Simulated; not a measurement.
# Bilayer BN: surface electronic structure

How far below the vacuum do the levels of bilayer BN lie, and where along the normal do they sit?

Main program and level: unnamed code; DFT, PBEsol, plane-wave PAW, default files, scalar-relativistic.

The database entry behind the starting cell differs from later determinations by our own check (about 0.3 % short, minor phase), so it need not match the best structure at ambient conditions.

**1. The structure**

The structure is hexagonal, space group P6_3/mmc (No. 194). Conventional cell: a = 2.498 Å, b = 2.498 Å, c = 6.636 Å, α = 90.00°, β = 90.00°, γ = 120.00°. N has 3 B at 1.44 Å nearest. Nearest to B lie 3 N at 1.44 Å. Farther neighbours and most contacts between anions are not listed.

As a file:

```
N B
1.0
     2.49824    0.00000    0.00000
    -1.24912    2.16354    0.00000
     0.00000    0.00000    6.63570
N B
2 2
Direct
  0.66667 0.33333 0.25000
  0.33333 0.66667 0.75000
  0.66667 0.33333 0.75000
  0.33333 0.66667 0.25000
```

**2. The crystal that the slab is cut from**

The crystal itself, as given and without relaxation, is the reference for what the surface changes.

Input file input.yaml:

```yaml
crystal:
  lattice:
    - [2.49824, 0.0, 0.0]
    - [-1.24912, 2.1635393048, 0.0]
    - [0.0, 0.0, 6.6357]
  atoms:
    - { symbol: "N", position: [0.6666666667, 0.3333333333, 0.25] }
    - { symbol: "N", position: [0.3333333333, 0.6666666667, 0.75] }
    - { symbol: B, position: [0.6666666667, 0.3333333333, 0.75] }
    - { symbol: B, position: [0.3333333333, 0.6666666667, 0.25] }
kpoints:
  mp_grid: { grid: [12, 12, 4] }
scf:
  occupations: { method: fermi_dirac, width: 0.02 }
  n_extra_bands: 12
hamiltonian:
  xc: pbesol
  pseudopotentials: { kind: paw }
output:
  forces: true
  stress: true
  efg: { contact_densities: true }
  dos:
    projected: true
    de: 0.05
    e_range: [-30, 12]
    nscf_kmesh: { grid: [18, 18, 6] }
```

Command:

```bash
$ dft run input.yaml --threads 4 --pin off --max-ram 10240MiB --backend cpu --events-out ev --progress --plain --runs-dir out
```

Numbers of over 12 decimals in the logs are rounded to 6 here.

Log:

```text
scf.n_extra_bands = 12 over 8 filled bands (N_el = 16.0): the run solves 20 bands
Engine: dft, x86_64-unknown-linux-gnu
Pseudopotentials: kind: paw
Pseudopotential: N, paw, valence charge 5, recommended cutoff 420 eV (normal), N.paw
Pseudopotential: B, paw, valence charge 3, recommended cutoff 420 eV (normal), B.paw
Functional definition: PBEsol
  exchange = pbesol_x
  correlation = pbesol_c
Crystal: 4 atoms, lattice volume = 35.866 Å³
Basis set: ecut = 420 eV, 689 PW (Γ), exchange–correlation on 36×36×90 points (8 copies of the dense FFT grid, shifted against one another)
Bands: 20, of which v1, the nominal top of the filled ones, is band 8 counted from 1 (7 counted from 0)
Symmetry: 24 space group operations
Space group: P63/mmc (ITA 194), of the structure as read, at distance tolerance 3.3e-5 Å
k-points: 57 of 576
Non-local potential: N, projectors of the file, l = 0: 2, l = 1: 2, l = 2: 1
Non-local potential: B, projectors of the file, l = 0: 2, l = 1: 2, l = 2: 1
PAW form: soft (Blöchl's): semilocal exchange-correlation on the pseudo side does not see the compensation charge
PAW frozen core: N, regenerated for the run's functional, and the local potential with it (the file was generated under x = pbe(κ = 0.804, μ = 0.219515), c = pbe(β = 0.066725))
PAW frozen core: B, regenerated for the run's functional, and the local potential with it (the file was generated under x = pbe(κ = 0.804, μ = 0.219515), c = pbe(β = 0.066725))
PAW one-centre angular grid: N, 110 points (default); XC on 64 Gauss nodes
PAW one-centre angular grid: B, 110 points (default); XC on 64 Gauss nodes
Initial density: superposition of atomic densities (neutral atoms: chi_scale 0, normalization atom), corrected by the library's trained network
Initial wavefunctions: pseudopotential atomic-orbital guess
Functional: x = pbesol(κ = 0.804, μ = 0.123457), c = pbesol(β = 0.046)
SCF iter   1: F=—  HF=-1067.557395 eV  |F-HF|=—  |Δ(HF+E_count)|=         —  Δρ=8.51e-3  dr2=2.37e-2  ethr=1.77e-3  ⟨swp⟩=5.3  Hψ=5203  notcnv=0  defer=102
preconditioner: auto → none  [insulator: Δε(μ)=4.090 eV  Ē_g=21.299 eV  σ=0.020 eV  W_gap=1.00  n_scr=4 (ndim 8)  ℏωp=24.8 eV  f_vac=0.022  D(μ)=0.00/eV (n_scr^D=0)  ε∞_Penn≈2.4]
SCF iter   2: F=—  HF=-1067.552253 eV  |F-HF|=—  |Δ(HF+E_count)|=   5.14e-3  Δρ=2.90e-3  dr2=2.08e-3  ethr=1.48e-4  ⟨swp⟩=2.9  Hψ=2380  notcnv=0  defer=296
SCF iter   3: F=—  HF=-1067.551777 eV  |F-HF|=—  |Δ(HF+E_count)|=   4.75e-4  Δρ=8.16e-4  dr2=1.48e-4  ethr=1.30e-5  ⟨swp⟩=2.2  Hψ=1590  notcnv=0  defer=296
SCF iter   4: F=—  HF=-1067.551863 eV  |F-HF|=—  |Δ(HF+E_count)|=   8.56e-5  Δρ=1.39e-4  dr2=2.97e-6  ethr=9.26e-7  ⟨swp⟩=2.6  Hψ=1267  notcnv=0  defer=296
SCF iter   5: F=—  HF=-1067.551869 eV  |F-HF|=—  |Δ(HF+E_count)|=   5.86e-6  Δρ=1.67e-5  dr2=3.06e-8  ethr=1.85e-8  ⟨swp⟩=2.5  Hψ=1253  notcnv=0  defer=296
SCF iter   6: F=-1067.551869 eV  HF=-1067.551869 eV  |F-HF|=7.17e-10  |Δ(HF+E_count)|=   1.38e-7  Δρ=1.06e-6  dr2=2.49e-10  ethr=1.91e-10  ⟨swp⟩=6.2  Hψ=5110  notcnv=0
SCF 1 converged in 6 iterations: F = -1067.551869 eV  dr2 = 2.49e-10
  greatest PAW one-centre occupation: 0.796 electrons in one spin orbital (limit 2), on the N atom at site 1 (counted from 0), in its partial waves of l = 0
NSCF: frozen V_eff on 148 k-points
SCF converged after 6 iterations
Free energy (F): -1067.551869 eV
Harris-Foulkes:  -1067.551869 eV  (|F-HF|=7.17e-10)
Internal energy: -1067.551869 eV  (E = F + TS)
E sigma→0 (E₀):  -1067.551869 eV
Fermi energy:    6.815894 eV
--- Per-component energies (eV) ---
  E_band       = -38.692017
  E_kinetic    = 366.288886
  E_local      = -691.656315  (includes V_loc(G=0)·N_el)
  E_nonlocal   = 116.161152
  E_hartree    = 222.080754
  E_xc         = -182.635326
  E_vxc        = -227.599920  (∫ρ·V_xc dr)
  E_paw        = -397.945621  (= ΣΔE_a)
  E_vpaw       = -46.047801  (= ΣTr[D̂ρ^β])
  E_aug_tail   = 0.000191  (compensation charges beyond the density's cutoff)
  E_ewald      = -499.931209
  E_core_change = 0.085620  (= ΣΔE_core)
  E_smearing   = -0.000000  (= −TS)
  E_closure    = 0.000000  (closes the sum)
  Σ components = -1067.551869   (vs F -1067.551869, Δ=0.00e0)
--- Forces (eV/Å), atoms counted from 1 ---
  atom   1  N     -0.00000000     0.00000000     0.00000000
  atom   2  N     -0.00000000    -0.00000000    -0.00000000
  atom   3  B     -0.00000000     0.00000000     0.00000000
  atom   4  B      0.00000000    -0.00000000    -0.00000000
  max |Σ_I F_I| component: 1.02e-16 eV/Å
--- Stress (GPa, compression-positive) ---
        2.756855       0.000000       0.000000
        0.000000       2.756855      -0.000000
        0.000000      -0.000000       0.934625
  P = ⅓ Tr σ = 2.1494 GPa (21.494 kbar)
--- PAW observables at the nuclei: V_zz in 10²¹ V/m², potentials from the cell's mean, atoms counted from 1 ---
  atom   1  N  V_zz =    -0.041102   η = 0.0000   by run symmetry: allowed
            electrostatic potential = -511.884708 V   contact ρ = 1401.148436 e/Å³
  atom   2  N  V_zz =    -0.041102   η = 0.0000   by run symmetry: allowed
            electrostatic potential = -511.884708 V   contact ρ = 1401.148436 e/Å³
  atom   3  B  V_zz =    +2.807894   η = 0.0000   by run symmetry: allowed
            electrostatic potential = -322.268799 V   contact ρ = 482.141647 e/Å³
  atom   4  B  V_zz =    +2.807894   η = 0.0000   by run symmetry: allowed
            electrostatic potential = -322.268799 V   contact ρ = 482.141647 e/Å³
--- Band table (eV; the first three rows and the last of 57) ---
  k-point 0: bands = [... 4 lower, 3.4084, 3.4084, 3.4462, 3.4462, 9.7675, 14.9144, 16.2895, 16.2895, ... 8 higher]
  k-point 1: bands = [... 4 lower, 3.4141, 3.4141, 3.4403, 3.4403, 10.4827, 14.0104, 16.3078, 16.3078, ... 8 higher]
  k-point 2: bands = [... 4 lower, 3.4268, 3.4268, 3.4268, 3.4268, 12.1805, 12.1805, 16.3516, 16.3516, ... 8 higher]
  k-point 56: bands = [... 4 lower, -2.4269, -2.4269, 4.7051, 4.7051, 9.3082, 9.3082, 16.4828, 16.4828, ... 8 higher]
```

Run time: 2.5 s. Hardware: 4 threads of Intel Xeon Platinum 8488C (Sapphire Rapids), shared host; peak memory 0.41 GiB.

This step gave:

* free energy: -1067.5519 eV
* Fermi energy: 6.816 eV
* symmetry operations: 24
* pressure: 2.149 GPa
* gap on the k-mesh: 4.190 eV
* zero of energy: valence-band maximum
* share of occupied states in no projected shell: 0.0047 of the occupied states in the window

Recipe: projected DOS times atomic cross section and asymmetry factor (linear light, 30° from the polarisation), occupied states only, Fermi edge at 20 K, a Lorentzian width of 0.1 eV growing by 0 eV per eV of binding energy, and a resolution of 0.15 eV. Curves are cut 10 eV under the photon energy, above any shell that the free atom's threshold puts out of reach, or at the lower edge of the window: 11.2 eV at 21.2 eV, 19.3 eV at 40.8 eV, 19.3 eV at 600 eV, 19.3 eV at 1486.7 eV and 19.3 eV at 9251.7 eV. Matrix elements of the solid and inelastic losses aren't modelled, nor non-dipole terms, which matter above 3 keV.

How the area divides among the shells (%):

| shell | 21.2 eV | 40.8 eV | 600 eV | 1486.7 eV | 9251.7 eV |
| --- | --- | --- | --- | --- | --- |
| N 2s | 0.0 | 9.6 | 69.2 | 80.8 | 89.4 |
| N 2p | 81.3 | 75.4 | 18.8 | 8.0 | 1.2 |
| B 2s | 2.4 | 4.9 | 11.1 | 10.9 | 9.4 |
| B 2p | 16.2 | 10.1 | 0.9 | 0.3 | 0.0 |

**3. Relaxation**

System of this step: BN. The cell holds 4 atoms: 2 N and 2 B. Its edges and angles: a = 2.498 Å, b = 2.498 Å, c = 18.318 Å, α = 90.0°, β = 90.0°, γ = 120.0°. It derives from BN. How the cell was made: sheets cut from a layered crystal; 2 sheets. Regions: L1, 2 atoms (1 B and 1 N); L2, 2 atoms (1 B and 1 N). Vacuum lies along c.

Levels and vacuum steps follow bond lengths, so the atoms are relaxed first. A dispersion term is on, which sets the spacing of the sheets.

Input file input.yaml:

```yaml
crystal:
  lattice:
    - [2.49824, 0.0, 0.0]
    - [-1.24912, 2.163539305, 0.0]
    - [0.0, 0.0, 18.31785]
  atoms:
    - { symbol: "N", position: [0.333333333, 0.666666667, 0.590563303] }
    - { symbol: B, position: [0.666666667, 0.333333333, 0.590563303] }
    - { symbol: "N", position: [0.666666667, 0.333333333, 0.409436697] }
    - { symbol: B, position: [0.333333333, 0.666666667, 0.409436697] }
kpoints:
  mp_grid: { grid: [12, 12, 1] }
scf:
  occupations: { method: fermi_dirac, width: 0.02 }
  n_extra_bands: 8
hamiltonian:
  xc: pbesol
  pseudopotentials: { kind: paw }
  dispersion: d3bj
output:
  forces: true
  write_potential: true
  volumetric_format: []
relax:
  f_tol: 0.03
  max_steps: 45
```

Log:

```text
[...]
Crystal: 4 atoms, lattice volume = 99.009 Å³
Basis set: ecut = 420 eV, 1903 PW (Γ), exchange–correlation on 36×36×250 points (8 copies of the dense FFT grid, shifted against one another)
Bands: 16, of which v1, the nominal top of the filled ones, is band 8 counted from 1 (7 counted from 0)
Symmetry: 12 space group operations
[...]
k-points: 19 of 144
[...]
SCF iter   1: F=—  HF=-1067.825560 eV  |F-HF|=—  |Δ(HF+E_count)|=         —  Δρ=5.35e-3  dr2=2.34e-2  ethr=1.77e-3  ⟨swp⟩=6.3  Hψ=1839  notcnv=0
[...]
SCF iter   6: F=-1067.821480 eV  HF=-1067.821480 eV  |F-HF|=4.37e-7  |Δ(HF+E_count)|=   1.45e-6  Δρ=9.66e-6  dr2=3.60e-8  ethr=6.65e-9  ⟨swp⟩=7.9  Hψ=1766  notcnv=0
SCF 1 converged in 6 iterations: F = -1067.821480 eV  dr2 = 3.60e-8
[...]
relax step   1: F+E_penalty+E_count = -1067.82148008 eV  Δ(F+E_penalty+E_count) = +0.000e0 eV  max|allowed force component| = 4.611e-2 eV/Å  Δτ_max = 0.0000 Å  (6 SCF iters, dr2 threshold 2.25e-5 eV, accepted)
[...]
iter 1 solved again at ethr=8.62e-4 eV; its pass at ethr=3.10e-3 eV (dr2=1.38e-1 eV) is discarded
[...]
SCF iter   7: F=-1067.820878 eV  HF=-1067.820878 eV  |F-HF|=3.27e-10  |Δ(HF+E_count)|=   1.41e-8  Δρ=2.58e-6  dr2=6.54e-9  ethr=6.25e-10  ⟨swp⟩=9.3  Hψ=1521  notcnv=0
SCF 2 converged in 7 iterations: F = -1067.820878 eV  dr2 = 6.54e-9
relax step   2: F+E_penalty+E_count = -1067.82087760 eV  Δ(F+E_penalty+E_count) = +6.025e-4 eV  max|allowed force component| = 1.805e-2 eV/Å  Δτ_max = 0.0657 Å  (7 SCF iters, rejected (line search))
[...]
SCF iter   6: F=-1067.821909 eV  HF=-1067.821909 eV  |F-HF|=1.24e-8  |Δ(HF+E_count)|=   1.27e-6  Δρ=1.04e-5  dr2=9.28e-8  ethr=6.25e-10  ⟨swp⟩=8.1  Hψ=1778  notcnv=0
SCF 3 converged in 6 iterations: F = -1067.821909 eV  dr2 = 9.28e-8
relax step   3: F+E_penalty+E_count = -1067.82190947 eV  Δ(F+E_penalty+E_count) = -4.294e-4 eV  max|allowed force component| = 1.311e-2 eV/Å  Δτ_max = 0.0234 Å  (6 SCF iters, accepted)
NSCF: frozen V_eff on 19 k-points
the band table was solved once a step of the walk had ended and its energy, with any forces and stress, was formed, with the checks that follow a solve (2917 applications of the Hamiltonian). They found nothing against the state; the energy, forces and stress were not computed again (output.eigenvalues in the input reference)
WARN: The output density's exchange-correlation potential varies sharply where the density is thin. Do not read a vacuum level from v_tot or v_xc, or from such a field of the output density. On a cell that repeats whose density bears no net charge and no dipole along the vacuum's axis use v_es (v_loc + v_h of the components); under efield.dipole_correction with no amplitude use v_es + v_field, which holds any externa [...]
SCF converged after 6 iterations
Free energy (F): -1067.821909 eV
[...]
Internal energy: -1067.821909 eV  (E = F + TS)
E sigma→0 (E₀):  -1067.821909 eV
Fermi energy:    0.122330 eV
[...]
--- Forces (eV/Å), atoms counted from 1 ---
  atom   1  N      0.00000000    -0.00000000    -0.01310551
  atom   2  B      0.00000000     0.00000000     0.01083204
  atom   3  N     -0.00000000     0.00000000     0.01310551
  atom   4  B      0.00000000    -0.00000000    -0.01083204
  max |Σ_I F_I| component: 7.40e-17 eV/Å
--- Band table (eV; the first three rows and the last of 19) ---
  k-point 0: bands = [... 4 lower, -3.3673, -3.3673, -3.3460, -3.3460, 2.8294, 3.4251, 4.1335, 5.6244, ... 4 higher]
  k-point 1: bands = [... 4 lower, -3.9283, -3.9097, -3.6312, -3.6078, 3.0630, 3.6406, 4.3592, 5.8198, ... 4 higher]
  k-point 2: bands = [... 4 lower, -5.3438, -5.3255, -4.2728, -4.2444, 3.7256, 4.2679, 5.0182, 6.3020, ... 4 higher]
  k-point 18: bands = [... 4 lower, -9.2047, -9.2047, -2.0906, -2.0906, 2.6278, 2.6278, 9.1433, 11.1929, ... 4 higher]
--- Relaxed structure (3 steps of the walk, 2 accepted, 0 SCFs on fresh bases) ---
  F+E_penalty+E_count = -1067.82190947 eV   max|allowed force component| = 1.311e-2 eV/Å
  atoms:
    - { symbol: N, position: [0.333333, 0.666667, 0.589498] }
    - { symbol: B, position: [0.666667, 0.333333, 0.589288] }
    - { symbol: N, position: [0.666667, 0.333333, 0.410502] }
    - { symbol: B, position: [0.333333, 0.666667, 0.410712] }
```

The job ended after 1.1 s (4 threads; peak memory 0.43 GiB).

Step by step:

| step | energy less that of the first step (eV) | largest force component (eV/Å) |
| --- | --- | --- |
| 1 | 0.0000 | 0.0461 |
| 2 | 0.0006 | 0.0180 |
| 3 | -0.0004 | 0.0131 |

Relaxation step 2 was tried and not accepted.

The run keeps the 12 symmetry operations that it works with, so distortions that break them were not tested.

The atoms that moved most (Å):

| atom | dx | dy | dz | length |
| --- | --- | --- | --- | --- |
| B4 | 0.000 | 0.000 | 0.023 | 0.023 |
| B2 | 0.000 | 0.000 | -0.023 | 0.023 |
| N1 | 0.000 | 0.000 | -0.020 | 0.020 |
| N3 | 0.000 | 0.000 | 0.020 | 0.020 |

Final coordinates:

```xyz
4
Lattice="2.4982 0.0000 0.0000 -1.2491 2.1635 0.0000 0.0000 0.0000 18.3178" Properties=species:S:1:pos:R:3
N     0.0000    1.4424   10.7983
B     1.2491    0.7212   10.7945
N     1.2491    0.7212    7.5195
B     0.0000    1.4424    7.5234
```

Numbers from this step:

- free energy: -1067.8219 eV
- Fermi energy: 0.1223 eV
- symmetry operations: 12
- gap on the k-mesh: 4.420 eV
- ionisation potential, upper face: 5.951 eV
- upper vacuum level less the lowest empty level (Kohn–Sham affinity): 1.531 eV
- ionisation potential, lower face: 5.951 eV

From the first step to the last the energy fell by 0.000 eV, and the largest move was 0.023 Å (B4 and 1 other atom alike).

**4. Layer-resolved bands, DOS and potential**

This is the main run. States are solved along the surface zone's path and weighed by where they lie along the normal, since photoemission sees the top layers.

Input file input.yaml:

```yaml
crystal:
  lattice:
    - [2.4982400001, 0.0, 0.0]
    - [-1.2491200001, 2.1635393049, 0.0]
    - [0.0, 0.0, 18.31785]
  atoms:
    - { symbol: "N", position: [0.3333333333, 0.6666666667, 0.5894978306] }
    - { symbol: B, position: [0.6666666667, 0.3333333333, 0.5892876767] }
    - { symbol: "N", position: [0.6666666667, 0.3333333333, 0.4105021694] }
    - { symbol: B, position: [0.3333333333, 0.6666666667, 0.4107123233] }
kpoints:
  mp_grid: { grid: [12, 12, 1] }
scf:
  occupations: { method: fermi_dirac, width: 0.02 }
  n_extra_bands: 8
hamiltonian:
  xc: pbesol
  pseudopotentials: { kind: paw }
output:
  forces: true
  write_potential: true
  volumetric_format: []
  efg: { contact_densities: true }
  dos:
    projected: true
    de: 0.05
    e_range: [-30, 12]
    method: { smearing: { sigma: 0.12, scheme: gaussian } }
  eigenstates:
    kpoints:
      - [0.33333333, 0.33333333, 0.0]
      - [0.31666667, 0.31666667, 0.0]
      - [0.3, 0.3, 0.0]
      - [0.28333333, 0.28333333, 0.0]
      - [0.26666667, 0.26666667, 0.0]
      - [0.25, 0.25, 0.0]
      # [... 40 more points ...]
      - [0.36666667, 0.26666667, 0.0]
      - [0.35, 0.3, 0.0]
    e_range: [-8.0, 6.0]
    unfold:
      supercell_matrix: [[1, 0, 0], [0, 1, 0], [0, 0, 1]]
      layers: { axis: 3, edges: [0.1923, 0.455684, 0.544316, 0.545182, 0.807864] }
```

Log:

```text
[...]
Crystal: 4 atoms, lattice volume = 99.009 Å³
Basis set: ecut = 420 eV, 1903 PW (Γ), exchange–correlation on 36×36×250 points (8 copies of the dense FFT grid, shifted against one another)
Bands: 16, of which v1, the nominal top of the filled ones, is band 8 counted from 1 (7 counted from 0)
Symmetry: 12 space group operations
[...]
k-points: 19 of 144
[...]
SCF iter   1: F=—  HF=-1067.546342 eV  |F-HF|=—  |Δ(HF+E_count)|=         —  Δρ=5.29e-3  dr2=2.28e-2  ethr=1.77e-3  ⟨swp⟩=6.3  Hψ=1838  notcnv=0
[...]
SCF iter   8: F=-1067.542376 eV  HF=-1067.542376 eV  |F-HF|=4.78e-10  |Δ(HF+E_count)|=   9.59e-9  Δρ=3.75e-7  dr2=5.43e-10  ethr=2.42e-12  ⟨swp⟩=8.4  Hψ=1812  notcnv=0
SCF 1 converged in 8 iterations: F = -1067.542376 eV  dr2 = 5.43e-10
[...]
SCF converged after 8 iterations
an eigenvalue changed by more than its tolerance at an iteration that met the thresholds in force, so the SCF went on 2 times, its first undamped step at iteration 7: the last check found none over its tolerance
Free energy (F): -1067.542376 eV
[...]
Internal energy: -1067.542376 eV  (E = F + TS)
E sigma→0 (E₀):  -1067.542376 eV
Fermi energy:    0.122405 eV
[...]
--- Forces (eV/Å), atoms counted from 1 ---
  atom   1  N      0.00000000    -0.00000000     0.00665358
  atom   2  B      0.00000000     0.00000000     0.03601825
  atom   3  N      0.00000000     0.00000000    -0.00665358
  atom   4  B     -0.00000000    -0.00000000    -0.03601825
  max |Σ_I F_I| component: 1.62e-17 eV/Å
[...]
atom   1  N  V_zz =    -0.039631   η = 0.0000   by run symmetry: allowed
            electrostatic potential = -504.975700 V   contact ρ = 1401.131876 e/Å³
  atom   2  B  V_zz =    +2.795374   η = 0.0000   by run symmetry: allowed
            electrostatic potential = -315.373759 V   contact ρ = 482.139629 e/Å³
  atom   3  N  V_zz =    -0.039631   η = 0.0000   by run symmetry: allowed
            electrostatic potential = -504.975700 V   contact ρ = 1401.131876 e/Å³
  atom   4  B  V_zz =    +2.795374   η = 0.0000   by run symmetry: allowed
            electrostatic potential = -315.373759 V   contact ρ = 482.139629 e/Å³
--- Band table (eV; the first three rows and the last of 19) ---
  k-point 0: bands = [... 4 lower, -3.3672, -3.3672, -3.3459, -3.3459, 2.8294, 3.4252, 4.1335, 5.6245, ... 4 higher]
  k-point 1: bands = [... 4 lower, -3.9282, -3.9096, -3.6311, -3.6076, 3.0630, 3.6406, 4.3592, 5.8199, ... 4 higher]
  k-point 2: bands = [... 4 lower, -5.3436, -5.3254, -4.2727, -4.2443, 3.7256, 4.2679, 5.0182, 6.3021, ... 4 higher]
  k-point 18: bands = [... 4 lower, -9.2046, -9.2046, -2.0905, -2.0905, 2.6279, 2.6279, 9.1433, 11.1929, ... 4 higher]
```

Elapsed: 1.4 s, on 4 threads; peak memory 0.45 GiB.

This step gave:

* free energy: -1067.5424 eV
* Fermi energy: 0.1224 eV
* share of occupied states in no projected shell: 0.0056 of the occupied states in the window
* ionisation potential, upper face: 5.913 eV
* ionisation potential, lower face: 5.913 eV
* gap on the path: 4.382 eV

A(k,E), total over k along the path and E. Zero: valence-band maximum.

Values in eV⁻¹, 12 rows by 16 columns, each cell a mean:
```
0.02 0.04 0.72 1.46 0.96 0.84 1.33 1.13 0.68 1.31 1.37 0.10 0.02 0.02 0.02 0.02
0.07 0.46 0.83 0.21 1.20 1.26 1.02 1.15 1.33 0.70 0.45 0.74 0.11 0.09 0.08 0.07
1.16 1.07 0.09 0.04 0.21 0.96 1.34 1.20 0.53 0.07 0.05 0.74 0.96 0.97 1.12 1.11
0.42 0.10 0.02 0.02 0.04 0.10 0.17 0.13 0.06 0.03 0.02 0.10 0.58 0.59 0.45 0.47
0.05 0.03 0.02 0.02 0.02 0.04 0.05 0.05 0.03 0.02 0.02 0.03 0.05 0.05 0.05 0.06
0.06 0.03 0.02 0.02 0.02 0.04 0.05 0.04 0.03 0.02 0.02 0.03 0.04 0.04 0.04 0.06
0.47 0.11 0.03 0.02 0.03 0.06 0.08 0.07 0.04 0.03 0.02 0.04 0.08 0.10 0.20 0.49
1.11 1.01 0.15 0.04 0.06 0.19 0.57 0.34 0.10 0.05 0.05 0.35 0.88 1.10 1.31 1.09
0.07 0.51 0.85 0.15 0.36 2.11 2.58 2.58 1.13 0.19 0.42 1.00 0.72 0.48 0.15 0.07
0.02 0.05 0.64 1.05 1.81 1.01 0.18 0.41 1.61 1.77 1.35 0.44 0.13 0.08 0.04 0.02
0.01 0.02 0.29 1.99 1.84 0.52 0.19 0.31 1.22 1.51 1.46 1.41 1.33 0.54 0.04 0.01
0.01 0.05 1.20 1.14 0.94 0.81 0.69 0.77 0.84 1.25 0.16 0.16 0.26 1.04 0.40 0.01
```
Columns: k along the path (Å⁻¹) from 0 to 3.97; rows upwards: E (eV) from -5.49 to 7.91.

(Part 1 of 2 ends here.)

[Logs are printed without paths, hosts, clocks, repeated set-up lines and the standing remarks that a program may print on its own settings, such as how far it seeks lower states.]

[Hosts, paths, dates, database ids (printed as entryN), source tags and the programs' standing remarks are cut or masked in the printed files.]

[Maps of the electrostatic potential energy from the program leave out the sawtooth potential of an applied field or a dipole correction, so their vacuum need not be flat; work functions include it.]
